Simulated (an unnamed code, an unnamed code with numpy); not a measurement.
## SiO2: Seebeck coefficient, 600 K against p-type doping, fitted and tested on a withheld row

System: SiO2, 4 Si and 8 O in the cell, space group I2_12_12_1. Cell as run: a = 8.298, b = 8.298, c = 8.298 Å, angles 150.6, 147.7, 44.2°, 12 atoms. From the study “Band extrema and thermoelectric coefficients of SiO2”.

Method: DFT PBEsol, scalar-relativistic, plane waves, PAW; PAW set soft_1 (unnamed code). Settings shared by all rows: cutoff 600 eV. Semilocal functionals usually give gaps that are too small, and light masses that are too light along with them.

Boltzmann transport in rigid bands with a constant relaxation time, without phonon drag. Mean of the diagonal.

Computed values, one withheld:

```
p-type doping (cm⁻³)  Seebeck coefficient, 600 K (μV/K)
            1.000e17                             1094.0
            1.000e18                                  ?
            3.000e18                              800.9
            1.000e19                              697.2
            3.000e19                              602.5
            1.000e20                              498.7
            3.000e20                              404.0
            1.000e21                              299.9
```

Q: Choose a law, fit it, and give the withheld Seebeck coefficient, 600 K (p-type doping = 1.000e18 cm⁻³).

**Law.** For a non-degenerate semiconductor the Seebeck coefficient moves by (k/e) ln 10 = 198 μV/K for each decade of carriers, a straight line in log10 n. Only rows with |S| over 200 μV/K (a picked bound, near the onset of degeneracy) and past any maximum of |S| are used. In symbols, S = c0 + c1 log10 n, with Seebeck coefficient, 600 K in μV/K.

**Fit.** Least squares on 7 rows: the means are 19.3473 for log10 n and 628.171 for the value; the sums about the means are Sxx = 10.8383 and Sxy = -2151.35. So c1 = Sxy/Sxx = -198.495 and c0 = 628.171 − c1 × 19.3473 = 4468.51.

```
p-type doping (cm⁻³)  log10 n  computed      fit  computed − fit
            1.000e17       17    1094.0  1094.10           -0.10
            3.000e18   18.477     800.9   800.92           -0.02
            1.000e19       19     697.2   697.11            0.10
            3.000e19   19.477     602.5   602.42            0.08
            1.000e20       20     498.7   498.61            0.09
            3.000e20   20.477     404.0   403.93            0.07
            1.000e21       21     299.9   300.11           -0.21
```

The slope is -198 μV/K a decade, 100 % of the non-degenerate 198.

**Prediction.** At p-type doping = 1.000e18 cm⁻³, log10 n = 18, so the law predicts 895.60 μV/K. The computed value is 895.6 μV/K, within one unit of its last digit of the prediction. The row lies between fitted rows, so this is an interpolation. The miss is of the size of the rounding of the printed values.

Measured cost of this study's runs, whether or not they are used above (unnamed code, PBEsol, SiO2, 12 atoms, k-mesh 6×6×6, cutoff 600 eV), all on 4 threads of Arm Neoverse V1, shared host:

| run | dense mesh | runs | wall time |
| --- | --- | --- | --- |
| SCF | – | 1 | 12 s |
| cell relaxation | – | 2 | 47 to 74 s each |
| SCF, dense-mesh levels and bands, from a saved state | 8×8×8 | 1 | 56 s |
| SCF and states at listed k-points, from a saved state | – | 2 | 18 to 65 s each |

Each time is that of one step. Some steps read the files of earlier runs, which need not all be listed here.

[Launcher and loader lines and one remark on files are left out of these logs.]

[Logs are printed without paths, hosts, clocks, repeated set-up lines and the standing remarks that a program may print on its own settings, such as how far it seeks lower states.]

[Hosts, paths, dates, database ids (printed as entryN), source tags and the programs' standing remarks are cut or masked in the printed files.]
